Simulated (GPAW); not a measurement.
**Cost against accuracy in the optics of TePb**

Settings are changed, step by step, from a base run on TePb.

Method: DFT, PBE, plane-wave PAW (GPAW data sets), scalar-relativistic, RPA, optical limit, in GPAW 26.7.0.

### Step 1. The starting structure

It takes space group Fm-3m (No. 225, cubic). The conventional cell has a = 6.462 Å, b = 6.462 Å, c = 6.462 Å, α = 90.00°, β = 90.00°, γ = 90.00°. Nearest to Pb lie 6 Te at 3.23 Å. Te has 6 Pb at 3.23 Å nearest. Farther neighbours and most contacts between anions are not listed.

As a file:

```
Pb Te
1.0
     0.00000    3.23100    3.23100
     3.23100    0.00000    3.23100
     3.23100    3.23100    0.00000
Pb Te
1 1
Direct
  0.00000 0.00000 0.00000
  0.50000 0.50000 0.50000
```

### Step 2. Ground state

First the ground state: is it a metal or has it a gap?

This step: DFT, PBE, plane-wave PAW (GPAW data sets), scalar-relativistic, ground state (GPAW 26.7.0).

File gs.py:

```python
from ase import Atoms
from ase.dft.bandgap import bandgap
from gpaw import GPAW, PW, FermiDirac

atoms = Atoms(['Pb', 'Te'],
              cell=[[0.000000000000, 3.231000000000, 3.231000000000],
                    [3.231000000000, 0.000000000000, 3.231000000000],
                    [3.231000000000, 3.231000000000, 0.000000000000]],
              scaled_positions=[[0.000000000000, 0.000000000000, 0.000000000000],
                                [0.500000000000, 0.500000000000, 0.500000000000]],
              pbc=[True, True, True])
atoms.calc = GPAW(mode=PW(500), xc='PBE', kpts={'size': (6, 6, 6), 'gamma': True},
                  occupations=FermiDirac(0.05), maxiter=150, txt='gs.txt')
print('energy (eV)', atoms.get_potential_energy())
print('Fermi level (eV)', atoms.calc.get_fermi_level())
print('valence electrons', atoms.calc.get_number_of_electrons())
print('gap (eV)', bandgap(atoms.calc, output=None)[0])
print('direct gap (eV)', bandgap(atoms.calc, direct=True, output=None)[0])
atoms.calc.write('gs.gpw')
```

The run is started by

```bash
$ OMP_NUM_THREADS=1 python gs.py
```

Numbers of over 12 decimals in the logs are rounded to 6 here.

Output:

```text
__  _  _
 | _ |_)|_||  |
 |__||  | ||/\| - 26.7.0

Versions:
  Python: 3.12.14
  ASE:    3.29.0
  Numpy:  2.5.5
  Scipy:  1.18.1
  Libxc:  7.0.0

Input parameters:
  mode=PW(ecut=500.0),
  kpts=MonkhorstPack(size=(6, 6, 6), gamma=True),
  maxiter=150,
  occupations=Occupations(name='fermi-dirac', width=0.05, fixmagmom=False),
  xc=XC(name='PBE')

Diagonalizing LCAO Hamiltonian
Converting LCAO to pw mode

[...]
|          2 |       -11.037 |     2.000 |
|          3 |       -11.037 |     2.000 |
[...]
|         11 |         9.720 |     0.000 |
|         12 |         9.720 |     0.000 |

Gap: 0.692 eV
Transition (v -> c):
  (s=0, k=15, n=9, [0.50, 0.50, 0.50]) -> (s=0, k=15, n=10, [0.50, 0.50, 0.50])
No difference between direct/indirect transitions

--- standard output ---
energy (eV) -7.794937
Fermi level (eV) 6.043580
valence electrons 20.0
gap (eV) 0.692173
direct gap (eV) 0.692173
[key lines of the parts left out:]
Converged in 8 steps
Free energy:      -7.794952
dipole moment: (-27.310990, -27.310990, -27.310990)  # |e|*Ang
```

Wall time 6 s (1 thread of Arm Neoverse V2, shared host); peak memory 0.15 GiB.

Read-outs, printed or worked out from the files:

| Item | Value |
| --- | --- |
| energy | -7.795 eV |
| Fermi energy | 6.044 eV |
| gap on the k-mesh | 0.6922 eV |
| direct gap on the mesh | 0.6922 eV |
| electrons | 20 |

There is a gap, 0.69 eV on this mesh (points off the mesh can give less), so no carriers' term is needed.

### Step 3. Bands for the response

The response needs many more empty bands than the density does.

This step: DFT, PBE, plane-wave PAW (GPAW data sets), scalar-relativistic, bands at fixed density (GPAW 26.7.0).

File nscf.py:

```python
from ase.dft.bandgap import bandgap
from gpaw import GPAW, FermiDirac

calc = GPAW('gs.gpw').fixed_density(kpts={'size': (9, 9, 9), 'gamma': True}, nbands=48, convergence={'bands': 42},
                                    occupations=FermiDirac(0.001), txt='nscf.txt')
print('gap (eV)', bandgap(calc, output=None)[0])
print('direct gap (eV)', bandgap(calc, direct=True, output=None)[0])
print('top band over the Fermi level (eV)', min(calc.get_eigenvalues(kpt=k)[41] for k in range(len(calc.get_ibz_k_points()))) - calc.get_fermi_level())
calc.write('full.gpw', mode='all')
```

The run is started by

```bash
$ OMP_NUM_THREADS=1 python nscf.py
```

Output:

```text
Diagonalizing LCAO Hamiltonian
Converting LCAO to pw mode
convergence criteria:
- Maximum integral of absolute [eigenst]ate change: 4e-08 eV^2 / valence electron
maximum number of iterations: 150

SCF iterations
|iter     |      energy | eigst |  dens |
|iter:   1||             | +3.73 |       |
|iter:   2||             | +2.37 |       |
|iter:   3||             | +1.50 |       |
[...]
|iter:  14||             | -6.59 |       |
|iter:  15||             | -7.07 |       |
|iter:  16||             | -7.51c|       |
SCF steps: 16
  __  _  _
 | _ |_)|_||  |
 |__||  | ||/\| - 26.7.0

Versions:
  Python: 3.12.14
  ASE:    3.29.0
  Numpy:  2.5.5
  Scipy:  1.18.1
  Libxc:  7.0.0

Input parameters:
  mode=PW(ecut=500.0),
  convergence={'bands': 42},
  gpts=array([24, 24, 24]),
  kpts=MonkhorstPack(size=(9, 9, 9), gamma=True),
  maxiter=150,
  nbands=48,
  occupations=Occupations(name='fermi-dirac', width=0.001, fixmagmom=False),
  parallel={},
  xc=XC(name='PBE')

--- standard output ---
gap (eV) 0.875650
direct gap (eV) 0.875650
top band over the Fermi level (eV) 27.703597
```

It took 64 s on 1 thread; peak memory 0.21 GiB.

Numbers from this step:

* gap on the k-mesh: 0.8757 eV
* direct gap on the mesh: 0.8757 eV

### Step 4. Dielectric function, RPA

Transitions between filled and empty bands, summed over the zone, give the optical response, so mesh, band count and broadening shape it.

The induced potential is part of this response.

This step: DFT, PBE, plane-wave PAW (GPAW data sets), scalar-relativistic, RPA, optical limit (GPAW 26.7.0).

File df.py:

```python
from gpaw.response.df import DielectricFunction

df = DielectricFunction('full.gpw', frequencies={'type': 'nonlinear', 'domega0': 0.03, 'omega2': 8},
                        ecut=50,
                        eta=0.15,
                        nbands=42,
                        txt='df.txt')
for direction in ['x']:
    df.get_dielectric_function(xc='RPA', direction=direction, filename=f'df_{direction}.csv')
```

The run is started by

```bash
$ OMP_NUM_THREADS=1 python df.py
```

Output:

```text
Using integrator: PointIntegrator
NonLinearFrequencyDescriptor(from 0.000 to 47.973 eV, 460 points)
Nonperiodic BCs:  [False False False]
Using integrator: PointIntegrator
NonLinearFrequencyDescriptor(from 0.000 to 47.973 eV, 460 points)
Nonperiodic BCs:  [False False False]

Calculating chi0 body with:
    Ground state adapter containing:
    Number of spins: 1
    Number of kpoints: 729
    Number of irreducible kpoints: 35
    Number of completely occupied states: 10
    Number of partially occupied states: 10

    Linear response parametrization:
    q_c: [0.0, 0.0, 0.0]
[...]
Calculating chi0 optical extensions with:
    Ground state adapter containing:
    Number of spins: 1
    Number of kpoints: 729
    Number of irreducible kpoints: 35
    Number of completely occupied states: 10
    Number of partially occupied states: 10

    Linear response parametrization:
    Number of frequency points: 460
    Planewave cutoff: 50.0
    Number of bands: 42
    Number of planewaves: 59
    Broadening (eta): 0.15
Integrating chi0 head and wings.

Symmetries of q_c:
    Direct symmetries (Uq -> q): 48
    Indirect symmetries (TUq -> q): 0
In total 48 allowed symmetries.

35 groups of equivalent kpoints. 95.198903% reduction.

Integral kind: spectral function wings
```

Elapsed: 8.8 s, on 1 thread; peak memory 0.3 GiB.

This step gave:

- electronic dielectric constant ε∞, mean over x, y and z (by symmetry where fewer were run): 26.96

Sum at mesh points, not converged in k; values under the direct gap are tails of Lorentzian lines. Table of Im ε, E ∥ x by photon energy; read off at these points:

```csv
photon energy (eV),"Im ε, E ∥ x"
0.00,0
0.50,1.27
1.00,5.28
1.50,23.7
1.91,64.2
2.00,58.8
2.50,32.0
3.00,11.5
3.50,7.43
4.00,3.88
4.50,3.03
5.00,1.96
5.50,2.21
6.00,2.88
6.50,2.97
7.00,3.77
7.50,3.17
8.00,2.16
8.50,1.54
9.00,1.58
9.50,1.09
10.00,1.36
10.50,1.02
11.00,1.07
11.50,0.776
12.00,0.738
12.50,0.586
13.00,0.469
13.50,0.591
```

The Im ε, E ∥ x has its highest peak at 1.91 eV. 

### Step 5. Scissors of 0.4 eV

A scissors shift moves all empty bands up rigidly, as a cheap stand-in for the quasiparticle correction.

df.py, as its differences from that of step 4:

```diff
@@ -6,2 +6,3 @@
                         nbands=42,
+                        eshift=0.4,
                         txt='df.txt')
```

The run is started by

```bash
$ OMP_NUM_THREADS=1 python df.py
```

Output:

```text
Using integrator: PointIntegrator
NonLinearFrequencyDescriptor(from 0.000 to 47.973 eV, 460 points)
Nonperiodic BCs:  [False False False]
Using integrator: PointIntegrator
NonLinearFrequencyDescriptor(from 0.000 to 47.973 eV, 460 points)
Nonperiodic BCs:  [False False False]

Calculating chi0 body with:
    Ground state adapter containing:
    Number of spins: 1
    Number of kpoints: 729
    Number of irreducible kpoints: 35
    Number of completely occupied states: 10
    Number of partially occupied states: 10

    Linear response parametrization:
    q_c: [0.0, 0.0, 0.0]
[...]
Calculating chi0 optical extensions with:
    Ground state adapter containing:
    Number of spins: 1
    Number of kpoints: 729
    Number of irreducible kpoints: 35
    Number of completely occupied states: 10
    Number of partially occupied states: 10

    Linear response parametrization:
    Number of frequency points: 460
    Planewave cutoff: 50.0
    Number of bands: 42
    Number of planewaves: 59
    Broadening (eta): 0.15
Integrating chi0 head and wings.

Symmetries of q_c:
    Direct symmetries (Uq -> q): 48
    Indirect symmetries (TUq -> q): 0
In total 48 allowed symmetries.

35 groups of equivalent kpoints. 95.198903% reduction.

Integral kind: spectral function wings
```

It took 8.8 s on 1 thread; peak memory 0.3 GiB.

Numbers from this step:

* electronic dielectric constant ε∞, mean over x, y and z (by symmetry where fewer were run): 22.84

The runs together. The Im ε by photon energy; read off at these points:

```csv
photon energy (eV),base run,scissors of 0.4 eV
0.00,0,0
0.50,1.27,0.637
1.00,5.28,1.94
1.50,23.7,7.65
1.91,64.2,24.3
2.00,58.8,32.0
2.32,44.9,64.3
2.50,32.0,49.3
3.00,11.5,26.1
3.50,7.43,10.5
4.00,3.88,7.16
4.50,3.03,4.01
5.00,1.96,2.80
5.50,2.21,1.91
6.00,2.88,2.31
6.50,2.97,3.31
7.00,3.77,3.05
7.50,3.17,3.88
8.00,2.16,2.75
8.50,1.54,2.07
9.00,1.58,1.59
9.50,1.09,1.53
10.00,1.36,1.15
10.50,1.02,1.27
11.00,1.07,1.01
11.50,0.776,0.957
12.00,0.738,0.727
12.50,0.586,0.791
13.00,0.469,0.586
13.50,0.591,0.469
```

ε∞ goes from 27.0 to 22.8, at about the same cost with the bands' step included (this step alone took 8.8 s, against 8.8 s).

### Step 6. Scissors of 0.8 eV

The gap is opened by hand; the transitions move up and the static response falls.

df.py, as its differences from that of step 5:

```diff
@@ -6,3 +6,3 @@
                         nbands=42,
-                        eshift=0.4,
+                        eshift=0.8,
                         txt='df.txt')
```

The run is started by

```bash
$ OMP_NUM_THREADS=1 python df.py
```

Output:

```text
Using integrator: PointIntegrator
NonLinearFrequencyDescriptor(from 0.000 to 47.973 eV, 460 points)
Nonperiodic BCs:  [False False False]
Using integrator: PointIntegrator
NonLinearFrequencyDescriptor(from 0.000 to 47.973 eV, 460 points)
Nonperiodic BCs:  [False False False]

Calculating chi0 body with:
    Ground state adapter containing:
    Number of spins: 1
    Number of kpoints: 729
    Number of irreducible kpoints: 35
    Number of completely occupied states: 10
    Number of partially occupied states: 10

    Linear response parametrization:
    q_c: [0.0, 0.0, 0.0]
[...]
Calculating chi0 optical extensions with:
    Ground state adapter containing:
    Number of spins: 1
    Number of kpoints: 729
    Number of irreducible kpoints: 35
    Number of completely occupied states: 10
    Number of partially occupied states: 10

    Linear response parametrization:
    Number of frequency points: 460
    Planewave cutoff: 50.0
    Number of bands: 42
    Number of planewaves: 59
    Broadening (eta): 0.15
Integrating chi0 head and wings.

Symmetries of q_c:
    Direct symmetries (Uq -> q): 48
    Indirect symmetries (TUq -> q): 0
In total 48 allowed symmetries.

35 groups of equivalent kpoints. 95.198903% reduction.

Integral kind: spectral function wings
```

Wall time 8.8 s (1 thread); peak memory 0.3 GiB.

This step gave:

```
electronic dielectric constant ε∞, mean over x, y and z (by symmetry where fewer were run) : 19.91
main peak of Im epsilon, first axis                                                        : 2.707 eV
```

The runs together. Table of Im ε by photon energy; read off at these points:

```csv
photon energy (eV),base run,scissors of 0.8 eV
0.00,0,0
0.50,1.27,0.376
1.00,5.28,0.964
1.50,23.7,2.61
1.91,64.2,8.03
2.00,58.8,12.1
2.50,32.0,42.0
2.70,20.5,64.7
3.00,11.5,47.8
3.50,7.43,20.8
4.00,3.88,10.2
4.50,3.03,6.54
5.00,1.96,4.17
5.50,2.21,2.53
6.00,2.88,2.11
6.50,2.97,2.58
7.00,3.77,3.61
7.50,3.17,3.39
8.00,2.16,3.65
8.50,1.54,2.40
9.00,1.58,1.87
9.50,1.09,1.66
10.00,1.36,1.47
10.50,1.02,1.28
11.00,1.07,1.21
11.50,0.776,1.09
12.00,0.738,0.859
12.50,0.586,0.694
13.00,0.469,0.817
13.50,0.591,0.611
```

ε∞ goes from 27.0 to 19.9, at about the same cost with the bands' step included (this step alone took 8.8 s, against 8.8 s).

### Step 7. Scissors of 1.2 eV

df.py, as its differences from that of step 6:

```diff
@@ -6,3 +6,3 @@
                         nbands=42,
-                        eshift=0.8,
+                        eshift=1.2,
                         txt='df.txt')
```

The run is started by

```bash
$ OMP_NUM_THREADS=1 python df.py
```

Output:

```text
Using integrator: PointIntegrator
NonLinearFrequencyDescriptor(from 0.000 to 47.973 eV, 460 points)
Nonperiodic BCs:  [False False False]
Using integrator: PointIntegrator
NonLinearFrequencyDescriptor(from 0.000 to 47.973 eV, 460 points)
Nonperiodic BCs:  [False False False]

Calculating chi0 body with:
    Ground state adapter containing:
    Number of spins: 1
    Number of kpoints: 729
    Number of irreducible kpoints: 35
    Number of completely occupied states: 10
    Number of partially occupied states: 10

    Linear response parametrization:
    q_c: [0.0, 0.0, 0.0]
[...]
Calculating chi0 optical extensions with:
    Ground state adapter containing:
    Number of spins: 1
    Number of kpoints: 729
    Number of irreducible kpoints: 35
    Number of completely occupied states: 10
    Number of partially occupied states: 10

    Linear response parametrization:
    Number of frequency points: 460
    Planewave cutoff: 50.0
    Number of bands: 42
    Number of planewaves: 59
    Broadening (eta): 0.15
Integrating chi0 head and wings.

Symmetries of q_c:
    Direct symmetries (Uq -> q): 48
    Indirect symmetries (TUq -> q): 0
In total 48 allowed symmetries.

35 groups of equivalent kpoints. 95.198903% reduction.

Integral kind: spectral function wings
```

Run time: 8.7 s. Hardware: 1 thread; peak memory 0.3 GiB.

Numbers from this step:

- electronic dielectric constant ε∞, mean over x, y and z (by symmetry where fewer were run): 17.71
- main peak of Im epsilon, first axis: 3.108 eV

The runs together. Im ε against photon energy; read off at these points:

```csv
photon energy (eV),base run,scissors of 1.2 eV
0.00,0,0
0.50,1.27,0.243
1.00,5.28,0.579
1.50,23.7,1.23
1.91,64.2,2.74
2.00,58.8,3.50
2.50,32.0,18.9
3.00,11.5,55.0
3.10,10.4,64.7
3.50,7.43,46.4
4.00,3.88,16.0
4.50,3.03,9.57
5.00,1.96,5.36
5.50,2.21,3.73
6.00,2.88,2.31
6.50,2.97,2.33
7.00,3.77,2.93
7.50,3.17,3.51
8.00,2.16,3.62
8.50,1.54,3.46
9.00,1.58,2.17
9.50,1.09,1.72
10.00,1.36,1.73
10.50,1.02,1.35
11.00,1.07,1.43
11.50,0.776,1.21
12.00,0.738,1.19
12.50,0.586,0.795
13.00,0.469,0.714
13.50,0.591,0.784
```

ε∞ goes from 27.0 to 17.7, at about the same cost with the bands' step included (this step alone took 8.7 s, against 8.8 s).

(Part 1 of 2 ends here.)

[Machine, clock and banner lines and Python warnings are left out of the logs.]

[Logs are printed without paths, hosts, clocks, repeated set-up lines and the standing remarks that a program may print on its own settings, such as how far it seeks lower states.]

[Hosts, paths, dates, database ids (printed as entryN), source tags and the programs' standing remarks are cut or masked in the printed files.]
